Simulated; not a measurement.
# Magnetic state of YCo2Ge2 from several starts, part 2 of 2

Aim: find out whether YCo2Ge2 carries moments, and which collinear order costs least.

Plane-wave spin-polarised DFT; first run at PBE; each input names its own settings.

So far. Step 2 (Order 1, typed as ferro ++): The run ends non-magnetic by the rule used here (no moment over 0.15 μB; the largest is 0.000).

### 3. Order 2, typed as antiferro q=(1/2,1/2,1/2) +−+−

Level of this step: PBE; plane-wave spin-polarised DFT, collinear, PAW, self-consistent single point; PAW set soft_1.

Wavevectors q are in fractions of the reciprocal vectors of the first cell as typed.

Opposed moments come next; the k mesh has the same density, so that energies compare.

This order needs a doubled cell of 10 atoms.

Contents of input.yaml:

```yaml
crystal:
  lattice:
    - [-3.97, 3.97, 10.06]
    - [0.0, 0.0, 10.06]
    - [0.0, 3.97, 0.0]
  atoms:
    - { symbol: "Y", position: [0.0, 0.0, 0.0] }
    - { symbol: "Y", position: [0.5, 0.0, 0.0] }
    - { symbol: Co, position: [0.0, 0.25, 0.5], spin: 2.0 }
    - { symbol: Co, position: [0.5, 0.25, 0.5], spin: -2.0 }
    - { symbol: Co, position: [0.5, 0.75, 0.5], spin: 2.0 }
    - { symbol: Co, position: [0.0, 0.75, 0.5], spin: -2.0 }
    - { symbol: Ge, position: [0.0, 0.62888054, 0.0] }
    - { symbol: Ge, position: [0.5, 0.62888054, 0.0] }
    - { symbol: Ge, position: [0.0, 0.37111946, 0.0] }
    - { symbol: Ge, position: [0.5, 0.37111946, 0.0] }
magnetization:
  spin_polarized: true
kpoints:
  mp_grid: { grid: [6, 12, 12] }
hamiltonian:
  xc: pbe
  pseudopotentials: { kind: paw, paw: { folder: soft_1 } }
scf:
  occupations: { method: fermi_dirac, width: 0.05 }
  lower_state_search: "off"
checkpoint:
  write: ground.run
  compress: false
  write_wavefunctions: false
  write_every: 100000
```

Launch:

```sh
$ dft run input.yaml --threads 4 --pin off --max-ram 8192MiB --backend cpu --events-out ev --progress --plain --runs-dir out
```

Numbers of over 12 decimals in the logs are rounded to 6 here.

What it wrote:

```text
[...]
Crystal: 10 atoms, lattice volume = 158.555 Å³
Basis set: ecut = 420 eV, 3129 PW (Γ)
Bands: 93, of which v1, the nominal top of the filled ones, is band 73 counted from 1 (72 counted from 0)
Symmetry: 16 space group operations
[...]
k-points: 100 of 864
[...]
Starting moments: Σ|m| = 8 μB on 4 of 10 sites
Starting magnetic order: antiferromagnet; a translation exchanges its spin sublattices: spin-degenerate at every k-point
[...]
SCF iter  24: F=-45388.101751 eV  HF=-45388.101751 eV  |F-HF|=9.53e-10  |Δ(HF+E_count)|=  8.88e-10  Δρ=5.36e-7 (↑5.36e-7 ↓5.36e-7)  dr2=1.04e-9  dr2_m=7.57e-11  M=0.000 μB ∫|m|=0.000 μB  ethr=1.53e-11  ⟨swp⟩=1.0  Hψ=19996  notcnv=0
[...]
SCF 1 converged in 24 iterations: F = -45388.101751 eV  dr2 = 1.04e-9
[...]
SCF converged after 24 iterations
Magnetization: 0.0000 μB (73.0000 up, 73.0000 down)
Absolute magnetization: 0.0001 μB (∫|ρ↑−ρ↓|, with the PAW one-centre terms)
[...]
Per-site moments (μB) at R_I (Å): [(-1.0088101900755065e-18, 1.275517), (1.0085355070688548e-18, 1.275517), (-1.934739157516711e-5, 0.960769), (1.934739157516711e-5, 0.960769), (-1.934739157523234e-5, 0.960769), (1.934739157523234e-5, 0.960769), (-5.202555676495499e-7, 0.960769), (5.202555676495493e-7, 0.960769), (5.202555676495361e-7, 0.960769), (-5.202555676495371e-7, 0.960769)]
Free energy (F): -45388.101751 eV
[...]
Internal energy: -45388.046362 eV  (E = F + TS)
E sigma→0 (E₀):  -45388.074056 eV
Entropy (-TS):   -0.055388 eV (-5.539 meV/atom)
Fermi energy:    14.442622 eV
[...]
```

Wall time 73 s (4 threads of Intel Xeon Platinum 8488C (Sapphire Rapids), shared host); peak memory 2 GiB; 4.6 min of CPU time.

The site moment vanishes on all atoms.

The run ends non-magnetic by the rule used here (no moment over 0.15 μB; the largest is 0.000).

### 4. Run 3 (antiferro q=(0,0,1/2) +−+−)

The density is converged from the given moments; the state reached depends on that start.

The cell is doubled to 10 atoms to hold this order.

This run holds the same structure in another cell (a 11.521 → 5.760 Å, b 10.060 → 5.760 Å, c 3.970 → 11.521 Å, α 90.0 → 139.7°, β 69.8 → 139.7°, γ 29.2 → 58.3°).

input.yaml, the sections that differ from step 3:

```yaml
crystal:
  lattice:
    - [-1.985, 1.985, 5.03]
    - [1.985, -1.985, 5.03]
    - [3.97, 3.97, -10.06]
  atoms:
    - { symbol: "Y", position: [0.0, 0.0, 0.0] }
    - { symbol: "Y", position: [0.0, 0.0, 0.5] }
    - { symbol: Co, position: [0.75, 0.25, 0.25], spin: 2.0 }
    - { symbol: Co, position: [0.75, 0.25, 0.75], spin: -2.0 }
    - { symbol: Co, position: [0.25, 0.75, 0.25], spin: 2.0 }
    - { symbol: Co, position: [0.25, 0.75, 0.75], spin: -2.0 }
    - { symbol: Ge, position: [0.62888054, 0.62888054, 0.0] }
    - { symbol: Ge, position: [0.62888054, 0.62888054, 0.5] }
    - { symbol: Ge, position: [0.37111946, 0.37111946, 0.0] }
    - { symbol: Ge, position: [0.37111946, 0.37111946, 0.5] }
kpoints:
  mp_grid: { grid: [12, 12, 6] }
# magnetization, hamiltonian, scf, checkpoint: as in step 3
```

What it wrote:

```text
[...]
Free energy (F): -45388.101742 eV
[...]
Internal energy: -45388.046354 eV  (E = F + TS)
E sigma→0 (E₀):  -45388.074048 eV
Entropy (-TS):   -0.055388 eV (-5.539 meV/atom)
Fermi energy:    14.442635 eV
[...]
[key lines of the parts left out:]
SCF converged after 24 iterations
Magnetization: 0.0000 μB (73.0000 up, 73.0000 down)
```

Wall time 2 min (4 threads); peak memory 2.5 GiB.

The site moment vanishes on all atoms.

The run ends non-magnetic by the rule used here (no moment over 0.15 μB; the largest is 0.000).

### 5. Run 4 (antiferro +−)

input.yaml, the sections that differ from step 4:

```yaml
crystal:
  lattice:
    - [-1.985, 1.985, 5.03]
    - [1.985, -1.985, 5.03]
    - [1.985, 1.985, -5.03]
  atoms:
    - { symbol: "Y", position: [0.0, 0.0, 0.0] }
    - { symbol: Co, position: [0.75, 0.25, 0.5], spin: 2.0 }
    - { symbol: Co, position: [0.25, 0.75, 0.5], spin: -2.0 }
    - { symbol: Ge, position: [0.62888054, 0.62888054, 0.0] }
    - { symbol: Ge, position: [0.37111946, 0.37111946, 0.0] }
kpoints:
  mp_grid: { grid: [12, 12, 12] }
# magnetization, hamiltonian, scf, checkpoint: as in step 4
```

What it wrote:

```text
[...]
Crystal: 5 atoms, lattice volume = 79.277 Å³
Basis set: ecut = 420 eV, 1581 PW (Γ), FFT grids on a1+a3, a2+a3, a3
Bands: 47, of which v1, the nominal top of the filled ones, is band 37 counted from 1 (36 counted from 0)
Symmetry: 8 space group operations
[...]
k-points: 163 of 1728 (time reversal used)
[...]
Per-site moments (μB) at R_I (Å): [(2.2071293991517377e-7, 1.275517), (-2.843938374947748e-5, 0.960769), (-2.4117549232939032e-5, 0.960769), (7.078040723030117e-7, 0.960769), (7.078040724879014e-7, 0.960769)]
Free energy (F): -22694.050872 eV
[...]
Internal energy: -22694.023177 eV  (E = F + TS)
E sigma→0 (E₀):  -22694.037024 eV
Entropy (-TS):   -0.027694 eV (-5.539 meV/atom)
Fermi energy:    14.442617 eV
[...]
[key lines of the parts left out:]
SCF converged after 26 iterations
Magnetization: -0.0000 μB (36.5000 up, 36.5000 down)
```

Elapsed: 94 s, on 4 threads; peak memory 1.1 GiB; 5.7 min of CPU time.

The run ends non-magnetic by the rule used here (no moment over 0.15 μB; the largest is 0.000).

### 6. Summary of results

| Property | Result |
| --- | --- |
| lowest state found | non-magnetic |
| starts that kept a moment | 0 of 4 |

In words: None of the 4 starts keeps a moment, so these runs find no magnetism at this level; orders in larger cells may still exist. The runs' energies spread over under 0.001 meV an atom.

To bear in mind: Only free energies at a smearing of 0.05 eV are compared; with states at the Fermi level the differences shift at zero width. Only the starts of this study were tried, which is no proof of the ground state: further patterns and wavevectors are not in the ranking. The cell is a database entry; whether it is the phase that this substance takes at low temperature was not checked, so the results belong to this structure alone. The program's own search for lower states was off in the run that this rests on.

[Logs and program files are shortened in this print: banners, set-up blocks, solver, clock and traceback lines can be left out without a mark of their own.]

[Logs are printed without paths, hosts, clocks, repeated set-up lines and the standing remarks that a program may print on its own settings, such as how far it seeks lower states.]

[Hosts, paths, dates, database ids (printed as entryN), source tags and the programs' standing remarks are cut or masked in the printed files.]

[Where a cell is said to come from a database of computed structures, the database is the Materials Project.]
